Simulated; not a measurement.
## HfS2 (P-3m1): energy less the reference against volume, fitted and tested on a withheld row

System: HfS2 (P-3m1), 2 S and 1 Hf in the cell. From the study “Phonons of HfS2 (P-3m1) against volume”.

Method: DFT PBEsol+D3(BJ), scalar-relativistic, plane waves, PAW; PAW set soft_1. Settings shared by all rows: cutoff 420 eV. At volume ratio 0.9 and 0.92 the gap on the mesh is under 0.05 eV, where mesh and smearing no longer suit, so these members are left out. Spin-orbit coupling is left out, which can matter for the heavy elements here. The PAW files were made for PBE; the program adapts parts of them to the functional of the run, but their partial waves stay those of PBE, an approximation that was not tested in this session.

Each row is one cell with its response, relaxed at fixed volume as far as symmetry leaves anything free; energies are extrapolated to zero smearing, and E0 is that at rest; the axis is the Cartesian z axis of the cell; members with a gap under 0.05 eV are left out; shape and atoms are relaxed in each cell where symmetry leaves them free.

Results; the value marked ? is withheld:

```csv
volume (Å³/atom),energy less the reference (meV/atom)
19.045,12.05
19.45,5.03
19.855,1.18
20.058,0.28
20.26,0.00
20.666,1.03
21.071,3.85
21.476,?
```

**Question.** Fit the rows given and predict the energy less the reference at volume = 21.476 Å³/atom.

**Law.** Energy against volume follows the Birch–Murnaghan form, which is a polynomial in the Eulerian strain: third order, a cubic in t = (V/20.26)^(−2/3) − 1. In symbols, E = c0 + c1 t + c2 t² + c3 t³, with energy less the reference in meV/atom.

**Fit.** Least squares on 7 rows gives c0 = -3.3538e-4, c1 = 0.87116, c2 = 6179.97 and c3 = 14312.5.

```csv
volume (Å³/atom),t,computed,fit,computed − fit
19.045,0.042091,12.05,12.052,-0.002
19.45,0.027574,5.03,5.023,0.007
19.855,0.013553,1.18,1.182,-0.002
20.058,0.0067026,0.28,0.287,-0.007
20.26,0,0.00,0.000,0.000
20.666,-0.01314,1.03,1.023,0.007
21.071,-0.025827,3.85,3.853,-0.003
```

The slope vanishes at t = -7.05e-5, so the minimum lies at V = 20.26 × (1 + t)^(−3/2) = 20.26 Å³/atom. There B = V d²E/dV² = (4/9)(1 + t)² (d²E/dt²) / V = 43.4 GPa.

**Prediction.** At volume = 21.476 Å³/atom, t = -0.038113, so the law predicts 8.151 meV/atom. The computed value is 8.06 meV/atom, 0.091 below the prediction. The row lies beyond the fitted rows, so this is an extrapolation. The miss is 18 times the rms residual of the fit, 0.005.

Measured cost of this study's runs, whether or not they are used above (PBEsol+D3(BJ), HfS2, 3 atoms, cutoff 420 eV), all on 4 threads of Intel Xeon Platinum 8375C at 2.90GHz (Ice Lake), shared host:

| run | k-mesh | runs | wall time |
| --- | --- | --- | --- |
| cell relaxation | 9×9×6 | 1 | 10 s |
| cell relaxation | 12×12×6 | 1 | 3.7 s |
| cell relaxation | 15×15×8 | 8 | 12 to 21 s each |
| DFPT phonons and Raman tensors | 15×15×8 | 1 | 10 min |
| DFPT phonons | 15×15×8 | 7 | 55 s to 2.6 min each |

[Logs are printed without paths, hosts, clocks, repeated set-up lines and the standing remarks that a program may print on its own settings, such as how far it seeks lower states.]

[Hosts, paths, dates, database ids (printed as entryN), source tags and the programs' standing remarks are cut or masked in the printed files.]
